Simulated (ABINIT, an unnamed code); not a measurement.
# A GW run on MoSe2 (P6_3/mmc) in ABINIT, with inputs changed

A base run on MoSe2 (P6_3/mmc), then changed inputs.

Main program and level: ABINIT 10.8.3; PBE and many-body steps on it, plane waves.

This is a report of a sequence of runs, with most program output left out.

The database entry behind the starting cell has ideal inner coordinates that were not refined, so it need not match the best structure at ambient conditions.

## 1. Set-up

It takes space group P6_3/mmc (No. 194, hexagonal). The conventional cell has a = 3.288 Å, b = 3.288 Å, c = 12.900 Å, α = 90.00°, β = 90.00°, γ = 120.00°. Mo has 6 Se at 2.49 Å nearest. Nearest to Se lie 3 Mo at 2.49 Å. Farther neighbours and most contacts between anions are not listed.

The cell and positions come from the Crystallography Open Database and are kept as given unless a step says otherwise.

## 2. Screening, 6×6×1 mesh, 209 bands, screening to 141.5 eV

This step: ABINIT 10.8.3; RPA screening on PBE, plane waves, norm-conserving pseudopotentials.

The RPA dielectric matrix is built and inverted for each q.

Contents of run.abi:

```
acell 3*1.0 Angstrom
rprim 
  3.287999999975 0.000000000006 0.000000000000
  -1.643999999993 2.847491527619 0.000000000000
  0.000000000000 0.000000000000 12.900000000000
ntypat 2
znucl 42 34
natom 6
typat 1 1 2 2 2 2
xred 
  0.333333333333 0.666666666667 0.250000000000
  0.666666666667 0.333333333333 0.750000000000
  0.333333333333 0.666666666667 0.625000000000
  0.666666666667 0.333333333333 0.125000000000
  0.333333333333 0.666666666667 0.875000000000
  0.666666666667 0.333333333333 0.375000000000
pp_dirpath "pseudos"
pseudos "Mo.upf, Se.upf"
ecut 48
ngkpt 6 6 1
nshiftk 1
shiftk 0 0 0
kptopt 1
chksymbreak 0
istwfk *1
occopt 1
irdwfk 1
optdriver 3
nband 209
ecuteps 5.2
inclvkb 2
awtr 1
symchi 1
indata_prefix "in"
outdata_prefix "out"
tmpdata_prefix "tmp"
```

On the command line:

```console
OMP_NUM_THREADS=1 mpirun -n 16 abinit run.abi > log
```

The job ended after 3.6 min (16 MPI ranks of Intel Xeon 6975P-C (Granite Rapids), shared host; peak memory 12 GiB; 58 min of CPU time).

This step gave:

```
ε∞ with local fields, on this mesh, along the program's q direction : 15.76
the same without local fields                                       : 17.56
plasma frequency                                                    : 37.62 eV
plane waves in the screening matrix                                 : 463
```

Local fields lower ε∞ by 10 %. On a Γ-centred mesh this coarse the value itself is usually too large, while a short band sum pulls it down.

## 3. Base

The self-energy is evaluated for the states that the input lists, and the levels follow from it, in one-shot runs by the linearised quasiparticle equation.

This step: G0W0 on PBE, plane waves, norm-conserving pseudopotentials.

run.abi, as its differences from that of step 2:

```diff
@@ -27,8 +27,17 @@
 irdwfk 1
-optdriver 3
+optdriver 4
 nband 209
+gwcalctyp 0
+ecutsigx 48
+symsigma 1
+nkptgw 2
+kptgw 
+  0.0000000000 0.0000000000 0.0000000000
+  0.3333333333 0.3333333333 0.0000000000
+bdgw 
+  61 64
+  61 64
 ecuteps 5.2
-inclvkb 2
-awtr 1
-symchi 1
+irdscr 1
+ppmodel 1
 indata_prefix "in"
```

Elapsed: 24 s, on 16 MPI ranks; peak memory 5.8 GiB; 6.2 min of CPU time.

Numbers from this step:

```yaml
g0w0_gap_on_the_points_computed: 1.367 eV
starting_gap_on_the_mesh: 0.8933 eV
k_of_the_valence_top: 0, 0, 0
k_of_the_conduction_bottom: 0.3333, 0.3333, 0
z_at_the_valence_top: 0.788
z_at_the_conduction_bottom: 0.783
least_direct_g0w0_gap_on_the_computed_points: 1.819 eV
```

The gap on the mesh goes from 0.89 eV to 1.37 eV, a correction of +0.47 eV.

## 4. Broadening of the poles

run.abi, as its differences from that of step 3:

```diff
@@ -42,2 +42,3 @@
 ppmodel 1
+zcut 0.5 eV
 indata_prefix "in"
```

Wall time 16 s (16 MPI ranks); peak memory 5.5 GiB; 4.3 min of CPU time.

This step gave:

```yaml
g0w0_gap_on_the_points_computed: 1.367 eV
starting_gap_on_the_mesh: 0.8933 eV
k_of_the_valence_top: 0, 0, 0
k_of_the_conduction_bottom: 0.3333, 0.3333, 0
z_at_the_valence_top: 0.788
z_at_the_conduction_bottom: 0.783
least_direct_g0w0_gap_on_the_computed_points: 1.819 eV
```

Against G0W0 in ABINIT (6×6×1 mesh, 209 bands, screening to 141.5 eV, Godby-Needs plasmon pole), the gap moves by +0.000 eV.

## 5. Another k mesh than the file's

run.abi, as its differences from that of step 4:

```diff
@@ -19,3 +19,3 @@
 ecut 48
-ngkpt 6 6 1
+ngkpt 7 7 2
 nshiftk 1
@@ -42,3 +42,2 @@
 ppmodel 1
-zcut 0.5 eV
 indata_prefix "in"
```

Run time: 5.3 s. Hardware: 16 MPI ranks; peak memory 0.81 GiB.

The run stopped with an error after 5.3 s.

The program's words: Cannot continue, basic dimensions/parameters reported in the header do not agree with input file. Check consistency between the content of the WFK external file and the input file.

The fault put into this input: another k mesh than the file's.

## 6. The runs together

Times are wall times on 16 MPI ranks of Intel Xeon 6975P-C (Granite Rapids), shared host, good to a factor of about two. A run's time includes the screening step that it read.

| run | mesh | bands | screening cutoff (eV) | DFT gap (eV) | gap on the mesh (eV) | direct (eV) | ε∞ used | time |
| --- | --- | --- | --- | --- | --- | --- | --- | --- |
| base | 6×6×1 | 209 | 141.5 | 0.893 | 1.367 | 1.819 | 15.76 | 4 min |
| broadening of the poles | 6×6×1 | 209 | 141.5 | 0.893 | 1.367 | 1.819 | 15.76 | 3.9 min |

## 7. Summary of results

| Quantity | Value |
| --- | --- |
| base | 1.367 eV |
| broadening of the poles | 1.367 eV |
| known limits | not at the basis limit; no spin-orbit coupling; coarse k mesh |

Broadening of the poles: no change against base (keys changed: zcut). Bands and cutoff are finite, so the gap is not at the basis limit. The miss can reach some tenths of an eV and take either sign; the mesh is an error of its own. In the G0W0 runs levels were corrected at 2 k points alone, so a gap called «on the mesh» is the least over those, and an edge elsewhere would be missed. The 6×6×1 mesh is coarse for this cell, which bears on the long-range parts of exchange and screening. The many-body steps are scalar-relativistic: spin-orbit coupling is not in them.

[Paths, hosts, dates, memory and timing lines, banners, echoed tables and standing remarks are left out of the program output.]

[Logs are printed without paths, hosts, clocks, repeated set-up lines and the standing remarks that a program may print on its own settings, such as how far it seeks lower states.]

[Runs of the session that timed out or met a known fault of the program may be left out.]

[Hosts, paths, dates, database ids (printed as entryN), source tags and the programs' standing remarks are cut or masked in the printed files.]

[G0W0 gaps are taken among the corrected bands and points alone; a level outside them can change the order at an edge.]

[Where the unnamed code stands beside ABINIT at settings called matched, ABINIT's density can come from a denser mesh and the files from another edition; pairs whose starting gaps differed by over 0.03 eV were left out, so agreement reads better than it is.]
